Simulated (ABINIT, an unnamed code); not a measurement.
# Ca3BiN (Pm-3m): one start, several treatments of the self-energy, part 2 of 2

How much does the gap of Ca3BiN (Pm-3m) depend on the approximation to the self-energy?

ABINIT 10.8.3; LDA and many-body steps on it, plane waves. Known limits of the many-body steps: not at the basis limit; exchange with frozen shells missing; screening runs away on this mesh; no spin-orbit coupling; coarse k mesh.

So far. Step 5 (G0W0, Engel-Farid plasmon pole): Against G0W0 in ABINIT (2×2×2 mesh, 102 bands, screening to 114.3 eV, Godby-Needs plasmon pole), the gap moves by −0.025 eV. Step 6 (G0W0, von der Linden-Horsch plasmon pole): Against G0W0 in ABINIT (2×2×2 mesh, 102 bands, screening to 114.3 eV, Godby-Needs plasmon pole), the gap moves by −0.075 eV.

## Step 7: One-shot COHSEX

This step: one-shot COHSEX on LDA, plane waves, norm-conserving pseudopotentials.

Input file run.abi:

```
acell 3*1.0 Angstrom
rprim 
  4.888400000000 0.000000000000 0.000000000000
  0.000000000000 4.888400000000 0.000000000000
  0.000000000000 0.000000000000 4.888400000000
ntypat 3
znucl 20 83 7
natom 5
typat 1 1 1 2 3
xred 
  0.000000000000 0.500000000000 0.500000000000
  0.500000000000 0.000000000000 0.500000000000
  0.500000000000 0.500000000000 0.000000000000
  0.000000000000 0.000000000000 0.000000000000
  0.500000000000 0.500000000000 0.500000000000
pp_dirpath "pseudos"
pseudos "Ca.upf, Bi.upf, N.upf"
ecut 36
ngkpt 2 2 2
nshiftk 1
shiftk 0 0 0
kptopt 1
chksymbreak 0
istwfk *1
occopt 1
irdwfk 1
optdriver 4
nband 102
gwcalctyp 7
ecutsigx 36
symsigma 1
nkptgw 1
kptgw 
  0.0000000000 0.0000000000 0.0000000000
bdgw 
  23 27
ecuteps 4.2
irdscr 1
indata_prefix "in"
outdata_prefix "out"
tmpdata_prefix "tmp"
```

Run with:

```sh
$ OMP_NUM_THREADS=1 mpirun -n 4 abinit run.abi > log
```

Numbers of over 12 decimals in the logs are rounded to 6 here.

Output:

```text
.Version 10.8.3 of ABINIT. v10.8.2 released Aug 2026.

 Symmetries : space group Pm -3 m (#221); Bravais cP (primitive cubic)
[... echo of the input left out ...]
== DATASET  1 ==================================================================
-   mpi_nproc: 4, omp_nthreads: 1 (-1 if OMP is not activated)

--- !DatasetInfo
iteration_state: {dtset: 1, }
dimensions: {natom: 5, nkpt: 4, mband: 102, nsppol: 1, nspinor: 1, nspden: 1, mpw: 8217, }
cutoff_energies: {ecut:  36.0, pawecutdg:  -1.0, }
[...]
25   6.020 -13.609 -16.157   0.714   1.000   0.000 -15.443  -1.834   4.186
       26   6.357 -10.000  -4.814  -5.649   1.000   0.000 -10.463  -0.463   5.894
       27   6.357 -10.000  -4.814  -5.649   1.000   0.000 -10.463  -0.463   5.894

== END DATASET(S) ==============================================================
================================================================================

 -outvars: echo values of variables after computation  --------
           etotal      0.0000000000E+00
            nband         102
             nkpt           4
          spgroup         221
 [... the other variables as echoed above ...]

 Calculation completed.
```

Numbers from this step:

```
quasiparticle gap on the points computed              : 1.708 eV
starting gap on the mesh                              : 0.3369 eV
k of the valence top                                  : 0, 0, 0
k of the conduction bottom                            : 0, 0, 0
least direct quasiparticle gap on the computed points : 1.708 eV
```

Against G0W0 in ABINIT (2×2×2 mesh, 102 bands, screening to 114.3 eV, Godby-Needs plasmon pole), the gap moves by +0.539 eV.

## Step 8: One-shot Hartree-Fock

This step: one-shot Hartree-Fock on LDA, plane waves, norm-conserving pseudopotentials.

run.abi: that of step 7 with these lines changed.

```diff
@@ -27,4 +27,4 @@
 optdriver 4
-nband 102
-gwcalctyp 7
+nband 29
+gwcalctyp 5
 ecutsigx 36
@@ -36,4 +36,4 @@
   23 27
-ecuteps 4.2
-irdscr 1
+ixc_sigma 40
+fftgw 31
 indata_prefix "in"
```

Output:

```text
.Version 10.8.3 of ABINIT. v10.8.2 released Aug 2026.

 Symmetries : space group Pm -3 m (#221); Bravais cP (primitive cubic)
[... echo of the input left out ...]
== DATASET  1 ==================================================================
-   mpi_nproc: 4, omp_nthreads: 1 (-1 if OMP is not activated)

--- !DatasetInfo
iteration_state: {dtset: 1, }
dimensions: {natom: 5, nkpt: 4, mband: 29, nsppol: 1, nspinor: 1, nspden: 1, mpw: 8217, }
cutoff_energies: {ecut:  36.0, pawecutdg:  -1.0, }
[...]
25   6.020 -13.609 -16.157   0.000   1.000   0.000 -16.157  -2.548   3.472
       26   6.357 -10.000  -4.814   0.000   1.000   0.000  -4.814   5.185  11.542
       27   6.357 -10.000  -4.814   0.000   1.000   0.000  -4.814   5.185  11.542

== END DATASET(S) ==============================================================
================================================================================

 -outvars: echo values of variables after computation  --------
           etotal      0.0000000000E+00
            nband          29
             nkpt           4
          spgroup         221
 [... the other variables as echoed above ...]

 Calculation completed.
```

Numbers from this step:

- quasiparticle gap on the points computed: 8.07 eV
- starting gap on the mesh: 0.3369 eV
- k of the valence top: 0, 0, 0
- k of the conduction bottom: 0, 0, 0
- least direct quasiparticle gap on the computed points: 8.07 eV

Against G0W0 in ABINIT (2×2×2 mesh, 102 bands, screening to 114.3 eV, Godby-Needs plasmon pole), the gap moves by +6.901 eV.

## Step 9: The runs together

```csv
run,mesh,bands,screening cutoff (eV),DFT gap (eV),gap on the mesh (eV),direct (eV),ε∞ used
"G0W0, Godby-Needs plasmon pole",2×2×2,102,114.3,0.337,1.169,1.169,309.89
"G0W0, Engel-Farid plasmon pole",2×2×2,102,114.3,0.337,1.144,1.144,309.89
"G0W0, von der Linden-Horsch plasmon pole",2×2×2,102,114.3,0.337,1.094,1.094,309.89
one-shot COHSEX,2×2×2,102,114.3,0.337,1.708,1.708,309.89
one-shot Hartree-Fock,2×2×2,-,-,0.337,8.070,8.070,-
```

## Step 10: Outcome

```yaml
g0w0_godby_needs_plasmon_pole: 1.169 eV
g0w0_engel_farid_plasmon_pole: 1.144 eV
g0w0_von_der_linden_horsch_plasmon_pole: 1.094 eV
one_shot_cohsex: 1.708 eV
one_shot_hartree_fock: 8.070 eV
known_limits: not at the basis limit; exchange with frozen shells missing; screening runs away on this mesh; no spin-orbit coupling; coarse k mesh
```

**Reading.** G0W0, Engel-Farid plasmon pole: −0.025 eV against G0W0, Godby-Needs plasmon pole. G0W0, von der Linden-Horsch plasmon pole: −0.075 eV against G0W0, Godby-Needs plasmon pole. One-shot COHSEX: +0.539 eV against G0W0, Godby-Needs plasmon pole. One-shot Hartree-Fock: +6.901 eV against G0W0, Godby-Needs plasmon pole. Bare exchange alone opens the gap to 8.07 eV; against G0W0, correlation takes back 6.90 eV. Static COHSEX lies above G0W0: it lacks the factor Z and overstates the Coulomb hole of the filled states. Bands and cutoff are finite, so the gap is not at the basis limit. The miss can reach some tenths of an eV and take either sign; the mesh is an error of its own. In the G0W0 runs levels were corrected at 1 k point alone, so a gap called «on the mesh» is the least over those, and an edge elsewhere would be missed. The 2×2×2 mesh is coarse for this cell, which bears on the long-range parts of exchange and screening. Where an edge is built on 6p states of lead, bismuth or thallium, scalar-relativistic gaps usually stand too wide, by a few tenths to over one eV. The norm-conserving file of at least one element keeps a d shell over frozen s and p shells of the same row. Exchange with those shells is missing from the self-energy, an error of 0.3 to 0.9 eV in cases checked, whose sign depends on which edge lies on those atoms. For the LDA start: On this mesh the RPA ε∞ passes 90, more than nearly any semiconductor shows; a coarse mesh does this where one point with a narrow direct gap carries much weight. The screening is then too strong, and the G0W0 gap should not be taken as the material's. The many-body steps are scalar-relativistic: spin-orbit coupling is not in them.

[Paths, hosts, dates, memory and timing lines, banners, echoed tables and standing remarks are left out of the program output.]

[Logs are printed without paths, hosts, clocks, repeated set-up lines and the standing remarks that a program may print on its own settings, such as how far it seeks lower states.]

[Runs of the session that timed out or met a known fault of the program may be left out.]

[Hosts, paths, dates, database ids (printed as entryN), source tags and the programs' standing remarks are cut or masked in the printed files.]

[G0W0 gaps are taken among the corrected bands and points alone; a level outside them can change the order at an edge.]

[Where the unnamed code stands beside ABINIT at settings called matched, ABINIT's density can come from a denser mesh and the files from another edition; pairs whose starting gaps differed by over 0.03 eV were left out, so agreement reads better than it is.]
